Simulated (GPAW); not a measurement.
Planning a run of GPAW 26.7.0 on YPO4 (I4_1/amd). The input:

```python
import json
import numpy as np
from gpaw.mpi import world
from gpaw.response.g0w0 import G0W0

gw = G0W0('full.gpw',
    filename='gw',
    kpts=[0, 1],
    bands=(38, 42),
    ecut=78,
    nbands=224,
    integrate_gamma='WS',
    ppa=True)
gw.calculate()
res = {mode: {k: v for k, v in r.items() if k != 'sigma_eskwn'}
       for mode, r in gw.all_results.items()}

if world.rank == 0:
    with open('result.json', 'w') as f:
        json.dump(res, f, default=lambda x: x.tolist())
```

The database entry behind the starting cell differs from later determinations by our own check (impure mineral, about 0.2 % long), so it need not match the best structure at ambient conditions.

```sh
mpirun -n 4 gpaw python run.py
```

The stored states that it reads are on a 4×4×4 mesh. Symmetry: I4_1/amd, No. 141, tetragonal system. The conventional cell has a = 6.895 Å, b = 6.895 Å, c = 6.028 Å, α = 90.00°, β = 90.00°, γ = 90.00°. Y has 8 O at 2.31 to 2.38 Å nearest. Nearest to P lie 4 O at 1.54 Å. Nearest to O lie 1 P at 1.54 Å and 2 Y at 2.31 to 2.38 Å. Farther neighbours and most contacts between anions are not listed.

Q: How long will it take on 4 MPI ranks of Intel Xeon Platinum 8488C (Sapphire Rapids), shared host, and how much memory?

It took 8.1 min; on shared hardware allow 4 min to 16 min. Peak host memory was 3.9 GiB.

The screening grows as filled bands × empty bands × pairs of k points, times the square of the screening basis for the matrix.

[Paths, hosts, dates, memory and timing lines, banners, echoed tables and standing remarks are left out of the program output.]

[Logs are printed without paths, hosts, clocks, repeated set-up lines and the standing remarks that a program may print on its own settings, such as how far it seeks lower states.]

[Runs of the session that timed out or met a known fault of the program may be left out.]

[Hosts, paths, dates, database ids (printed as entryN), source tags and the programs' standing remarks are cut or masked in the printed files.]
